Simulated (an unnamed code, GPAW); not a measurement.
# Where the muon stops in Ca3P2O8

Wanted: stable muon positions in Ca3P2O8, their energies and their couplings to electrons and nuclei. The muon is a hydrogen atom in the runs.

Method: DFT, PBE, plane-wave PAW, PAW set soft_1, spin-polarised where the cell is neutral, scalar-relativistic, in the unnamed code.

## (1) Set-up

The cell holds 27 atoms: 6 Ca, 4 P, 16 O and 1 H. Its edges and angles: a = 5.249 Å, b = 6.923 Å, c = 8.688 Å, α = 109.8°, β = 90.0°, γ = 90.0°. It derives from Ca3P2O8 (Tuite). Nearest the centre at fractional (0.467, 0.504, 0.007): H27 at 0.00 Å, P10 at 1.76 Å, O16 at 1.80 Å, P8 at 1.80 Å, O20 at 1.82 Å, O18 at 1.87 Å, O14 at 1.98 Å, O12 at 2.03 Å. The cell carries charge +1.

## (2) Start at (0.467, 0.504, 0.007), cell charge +1

The muon is put into a void, 1.76 Å from the nearest atom. The cell has one electron fewer, as for a bare positive muon.

File input.yaml:

```yaml
crystal:
  lattice:
    - [-2.62435, 4.54550754, 0.0]
    - [2.62435, 1.51516918, 6.2245]
    - [5.2487, 3.03033836, -6.2245]
  atoms:
    - { symbol: Ca, position: [0.0, 0.5928, 0.2036] }
    - { symbol: Ca, position: [0.5, 0.0928, 0.7036] }
    - { symbol: Ca, position: [0.0, 0.4072, 0.7964] }
    - { symbol: Ca, position: [0.5, 0.9072, 0.2964] }
    - { symbol: Ca, position: [0.0, 0.0, 0.0] }
    - { symbol: Ca, position: [0.5, 0.5, 0.5] }
    - { symbol: P, position: [0.0, 0.1896, 0.4052] }
    - { symbol: P, position: [0.5, 0.6896, 0.9052] }
    - { symbol: P, position: [0.0, 0.8104, 0.5948] }
    - { symbol: P, position: [0.5, 0.3104, 0.0948] }
    - { symbol: O, position: [0.23865, 0.21415, 0.51225] }
    - { symbol: O, position: [0.73865, 0.71415, 0.01225] }
    - { symbol: O, position: [0.0, 0.9755, 0.2736] }
    - { symbol: O, position: [0.5, 0.4755, 0.7736] }
    - { symbol: O, position: [0.76135, 0.21415, 0.51225] }
    - { symbol: O, position: [0.26135, 0.71415, 0.01225] }
    - { symbol: O, position: [0.0, 0.0245, 0.7264] }
    - { symbol: O, position: [0.5, 0.5245, 0.2264] }
    - { symbol: O, position: [0.76135, 0.78585, 0.48775] }
    - { symbol: O, position: [0.26135, 0.28585, 0.98775] }
    - { symbol: O, position: [0.23865, 0.78585, 0.48775] }
    - { symbol: O, position: [0.73865, 0.28585, 0.98775] }
    - { symbol: O, position: [0.0, 0.353, 0.3235] }
    - { symbol: O, position: [0.5, 0.853, 0.8235] }
    - { symbol: O, position: [0.0, 0.647, 0.6765] }
    - { symbol: O, position: [0.5, 0.147, 0.1765] }
    - { symbol: H, position: [0.46686, 0.50427, 0.00748] }
total_charge: 1
kpoints:
  mp_grid: { grid: [2, 2, 2] }
scf:
  lower_state_search: "off"
  occupations: { method: fermi_dirac, width: 0.02 }
hamiltonian:
  xc: pbe
  pseudopotentials: { kind: paw, paw: { folder: soft_1 } }
output:
  forces: true
# [... lines on directions and stored grids left out ...]
relax:
  f_tol: 0.03
  max_steps: 35
```

Started as:

```console
dft run input.yaml --threads 4 --pin off --max-ram 8192MiB --backend cpu --events-out ev --progress --plain --runs-dir out
```

Numbers of over 12 decimals in the logs are rounded to 6 here.

Log:

```text
Engine: dft, aarch64-unknown-linux-gnu
Pseudopotentials: kind: paw
Pseudopotential: Ca, paw, valence charge 10, recommended cutoff 420 eV (normal), soft_1/Ca.paw
Pseudopotential: P, paw, valence charge 5, recommended cutoff 420 eV (normal), soft_1/P.paw
Pseudopotential: O, paw, valence charge 6, recommended cutoff 420 eV (normal), soft_1/O.paw
Pseudopotential: H, paw, valence charge 1, recommended cutoff 420 eV (normal), soft_1/H.paw
Functional definition: PBE
  parameter kappa = 0.804
  parameter beta = 0.066725
  exchange = pbe_x(kappa = kappa, mu = beta*pi^2/3)
  correlation = pbe_c(beta = beta)
Crystal: 27 atoms, lattice volume = 297.008 Å³
Basis set: ecut = 420 eV, 5819 PW (Γ), exchange–correlation on 72×96×120 points (8 copies of the dense FFT grid, shifted against one another)
Bands: 115, of which v1, the nominal top of the filled ones, is band 88 counted from 1 (87 counted from 0)
Symmetry: 1 space group operations
Space group: P1 (ITA 1), of the structure as read, at distance tolerance 6.7e-5 Å
k-points: 8
Non-local potential: Ca, projectors of the file, l = 0: 3, l = 1: 2, l = 2: 2
Non-local potential: P, projectors of the file, l = 0: 2, l = 1: 2, l = 2: 1
Non-local potential: O, projectors of the file, l = 0: 2, l = 1: 2, l = 2: 1
Non-local potential: H, projectors of the file, l = 0: 2, l = 1: 1
PAW form: soft (Blöchl's): semilocal exchange-correlation on the pseudo side does not see the compensation charge
PAW one-centre angular grid: Ca, 110 points (default); XC on 64 Gauss nodes
PAW one-centre angular grid: P, 110 points (default); XC on 64 Gauss nodes
PAW one-centre angular grid: O, 110 points (default); XC on 64 Gauss nodes
PAW one-centre angular grid: H, 110 points (default); XC on 64 Gauss nodes
Initial density: superposition of atomic densities (chi_scale 0.1, normalization cell, long waves kept (reshape's long-wave potential 0.10 eV rms))
Initial wavefunctions: pseudopotential atomic-orbital guess
Functional: x = pbe(κ = 0.804, μ = 0.219515), c = pbe(β = 0.066725)
SCF iter   1: F=—  HF=-23072.058694 eV  |F-HF|=—  |Δ(HF+E_count)|=         —  Δρ=9.27e-2  dr2=4.06e1  ethr=3.10e-3  ⟨swp⟩=9.9  Hψ=5162  notcnv=0  defer=27
preconditioner: auto → Resta (q_TF=auto, 2.500 Å⁻¹)  ε∞=4.3  [insulator: Δε(μ)=3.057 eV  Ē_g=15.097 eV  σ=0.020 eV  W_gap=1.00  n_scr=76 (ndim 8)  ℏωp=27.6 eV  f_vac=0.000  D(μ)=0.00/eV (n_scr^D=0)  ε∞_Penn≈4.3]
SCF iter   2: F=—  HF=-23060.692528 eV  |F-HF|=—  |Δ(HF+E_count)|=    1.14e1  Δρ=4.25e-2  dr2=7.81e0  ethr=3.10e-3  ⟨swp⟩=4.6  Hψ=1908  notcnv=0  defer=169
SCF iter   3: F=—  HF=-23058.486558 eV  |F-HF|=—  |Δ(HF+E_count)|=    2.21e0  Δρ=1.25e-2  dr2=4.45e-1  ethr=3.10e-3  ⟨swp⟩=5.0  Hψ=1881  notcnv=0  defer=170
[...]
NSCF: frozen V_eff on 8 k-points
[...]
SCF converged after 3 iterations
Free energy (F): -23061.813662 eV
Harris-Foulkes:  -23061.813662 eV  (|F-HF|=1.07e-8)
Internal energy: -23061.813662 eV  (E = F + TS)
E sigma→0 (E₀):  -23061.813662 eV
Fermi energy:    10.084500 eV
[...]
--- Forces (eV/Å), atoms counted from 1 ---
  atom   1  Ca    -0.00296123     0.00039263    -0.00200826
  atom   2  Ca    -0.00291059    -0.00120911     0.00107612
  atom   3  Ca    -0.00047786    -0.00041705     0.00078358
  atom   4  Ca     0.00337631     0.00308526     0.00108706
  atom   5  Ca     0.00472374     0.00121084    -0.00212335
  atom   6  Ca     0.00090840     0.00160064     0.00367315
  atom   7  P     -0.00700175     0.00202783     0.00094780
  atom   8  P     -0.00144690     0.00254759    -0.00473046
[...]
atom  24  O     -0.00004668    -0.00081012    -0.00065634
  atom  25  O      0.00226659     0.00117967    -0.00168157
  atom  26  O     -0.00113650    -0.00168879     0.00197378
  atom  27  H      0.00065489    -0.00181981    -0.00372043
  max |Σ_I F_I| component: 9.46e-5 eV/Å
--- Band table (eV; the first three rows and the last of 8) ---
  k-point 0: bands = [... 84 lower, 6.8613, 6.9996, 7.0422, 7.1001, 12.9080, 13.2907, 13.3015, 13.7461, ... 23 higher]
  k-point 1: bands = [... 84 lower, 6.8741, 6.9458, 7.0267, 7.0710, 13.2786, 13.4774, 13.5312, 13.6415, ... 23 higher]
  k-point 2: bands = [... 84 lower, 6.9302, 6.9570, 7.0562, 7.2441, 13.0768, 13.3342, 13.4075, 13.5327, ... 23 higher]
  k-point 7: bands = [... 84 lower, 6.8487, 6.9180, 7.0149, 7.1105, 13.3475, 13.5671, 13.6577, 13.9383, ... 23 higher]
--- Relaxed structure (15 steps of the walk, 14 accepted, 0 SCFs on fresh bases) ---
  F+E_penalty+E_count = -23061.81366223 eV   max|allowed force component| = 9.288e-3 eV/Å
  atoms:
    - { symbol: Ca, position: [-0.028915, 0.601511, 0.223884] }
    - { symbol: Ca, position: [0.503242, 0.088463, 0.701285] }
    - { symbol: Ca, position: [-0.014072, 0.388143, 0.778302] }
    - { symbol: Ca, position: [0.495094, 0.919988, 0.310935] }
    - { symbol: Ca, position: [0.036299, 0.014458, 0.00886873] }
    - { symbol: Ca, position: [0.470004, 0.499073, 0.500094] }
    - { symbol: P, position: [-0.00525814, 0.182075, 0.400826] }
    - { symbol: P, position: [0.546702, 0.688847, 0.895860] }
    - { symbol: P, position: [0.00740864, 0.807471, 0.597762] }
    - { symbol: P, position: [0.506770, 0.310149, 0.096521] }
    - { symbol: O, position: [0.237228, 0.202770, 0.509163] }
    - { symbol: O, position: [0.798439, 0.703924, -0.010457] }
    - { symbol: O, position: [-0.018095, 0.964037, 0.268580] }
    - { symbol: O, position: [0.518834, 0.473027, 0.766707] }
    - { symbol: O, position: [0.753467, 0.213302, 0.510696] }
    - { symbol: O, position: [0.318115, 0.705039, 0.026945] }
    - { symbol: O, position: [0.028351, 0.022910, 0.732935] }
    - { symbol: O, position: [0.539018, 0.521432, 0.234363] }
[...]
- { symbol: O, position: [0.00680094, 0.341465, 0.314710] }
    - { symbol: O, position: [0.497902, 0.861542, 0.830716] }
    - { symbol: O, position: [0.032743, 0.636139, 0.671203] }
    - { symbol: O, position: [0.462527, 0.135399, 0.164016] }
    - { symbol: H, position: [0.297892, 0.551949, 0.017811] }
```

Elapsed: 54 s, on 4 threads of Arm Neoverse V2, shared host; peak memory 1 GiB; 3.4 min of CPU time.

The steps of the relaxation:

| step | energy less that of the first step (eV) | largest force component (eV/Å) |
| --- | --- | --- |
| 1 | 0.0000 | 4.0184 |
| 2 | -0.5448 | 2.0913 |
| 3 | -1.2154 | 1.8120 |
| 4 | -2.0326 | 1.9710 |
| 5 | -2.7889 | 1.6915 |
| 6 | -2.9125 | 5.0074 |
| 7 | -3.2253 | 0.5252 |
| 8 | -3.1866 | 1.0741 |
| 9 | -3.3147 | 0.1379 |
| 10 | -3.3298 | 0.1213 |
| 11 | -3.3338 | 0.1470 |
| 12 | -3.3362 | 0.0937 |
| 13 | -3.3368 | 0.1035 |
| 14 | -3.3384 | 0.0093 |
| 15 | -3.3384 | 0.0093 |

Relaxation step 8 was tried and not accepted.

The atoms that moved most (Å):

| atom | dx | dy | dz | length |
| --- | --- | --- | --- | --- |
| H27 | 0.623 | -0.664 | 0.232 | 0.940 |
| O12 | -0.303 | 0.187 | 0.078 | 0.365 |
| O16 | -0.096 | 0.289 | -0.148 | 0.338 |
| O20 | 0.184 | 0.095 | 0.223 | 0.305 |
| P8 | -0.174 | 0.183 | 0.053 | 0.258 |
| O26 | 0.002 | -0.226 | 0.005 | 0.226 |
| Ca1 | 0.205 | -0.057 | -0.072 | 0.225 |
| O18 | -0.069 | 0.197 | -0.069 | 0.219 |

The relaxed structure:

```xyz
27
Lattice="-2.6244 4.5455 0.0000 2.6244 1.5152 6.2245 5.2487 3.0303 -6.2245" Properties=species:S:1:pos:R:3 pbc="T T T"
Ca    2.8296    1.4584    2.3505
Ca    2.5923    4.5467   -3.8145
Ca    5.1406    2.8827   -2.4285
Ca    2.7471    4.5866    3.7910
Ca   -0.0108    0.2138    0.0348
Ca    2.7011    4.4080   -0.0064
P     2.5954    1.4666   -1.3616
P     5.0751    6.2435   -1.2886
P     5.2371    3.0686    1.3053
P    -0.0094    3.0659    1.3297
O     2.5820    2.9285   -1.9071
O    -0.3029    4.6642    4.4467
O     3.9872    2.1923    4.3289
O     3.9040    5.3985   -1.8280
O     1.2629    5.2957   -1.8511
O     1.1568    2.5959    4.2208
O     3.8327    2.3846   -4.4196
O     1.1840    3.9504    1.7869
O     2.7633    6.1374    1.7794
O     5.4332    4.7090   -4.1459
O     3.9235    3.6616    1.9109
O     3.9050    6.7221   -4.4281
O     2.5301    1.5020    0.1665
O     5.3145    6.0860    0.1919
O     5.1065    3.1467   -0.2183
O     0.0024    2.8046   -0.1781
H     0.7602    2.2443    3.3247
```

Nearest to the muon at the end: O 1.04 Å, O 1.48 Å, P 2.10 Å, P 2.29 Å, O 2.34 Å, O 2.37 Å. The second moment of the nuclear dipoles gives a zero-field width Δ of 0.097 μs⁻¹.

With ³¹P at 2.10 Å and ³¹P at 2.29 Å as the nearest spin-1/2 nuclei, the zero-field signal is simulated from their dipoles alone.

Zero field, powder, muon with the nuclei of the cluster table alone, static positions. Muon polarisation, P(t) against time:

time (μs), muon polarisation, P(t) and a bar:
```
      0.0       1.00 ##############################
      0.5       1.00 ##############################
      1.0       0.99 ##############################
      1.5       0.98 #############################
      2.0       0.97 #############################
      2.5       0.95 ############################
      3.0       0.92 ############################
      3.5       0.90 ###########################
      4.0       0.87 ##########################
      4.5       0.83 #########################
      5.0       0.80 ########################
      5.5       0.76 ######################
      6.0       0.72 #####################
      6.5       0.67 ####################
      7.0       0.63 ##################
      7.5       0.58 #################
      8.0       0.54 ################
      8.5       0.49 ##############
      9.0       0.45 #############
      9.5       0.40 ###########
     10.0       0.36 ##########
     10.5       0.31 #########
     11.0       0.27 #######
     11.5       0.23 ######
     12.0       0.20 #####
     12.5       0.16 ####
     13.0       0.13 ###
     13.5       0.10 ##
     14.0       0.08 #
     14.5       0.06 #
     15.0       0.04
```

The relaxation ends 124 meV an atom lower, with a largest force component of 0.0093 eV/Å.

(Continued in part 2 of 3.)

[Logs are printed without paths, hosts, clocks, repeated set-up lines and the standing remarks that a program may print on its own settings, such as how far it seeks lower states.]

[Hosts, paths, dates, database ids (printed as entryN), source tags and the programs' standing remarks are cut or masked in the printed files.]
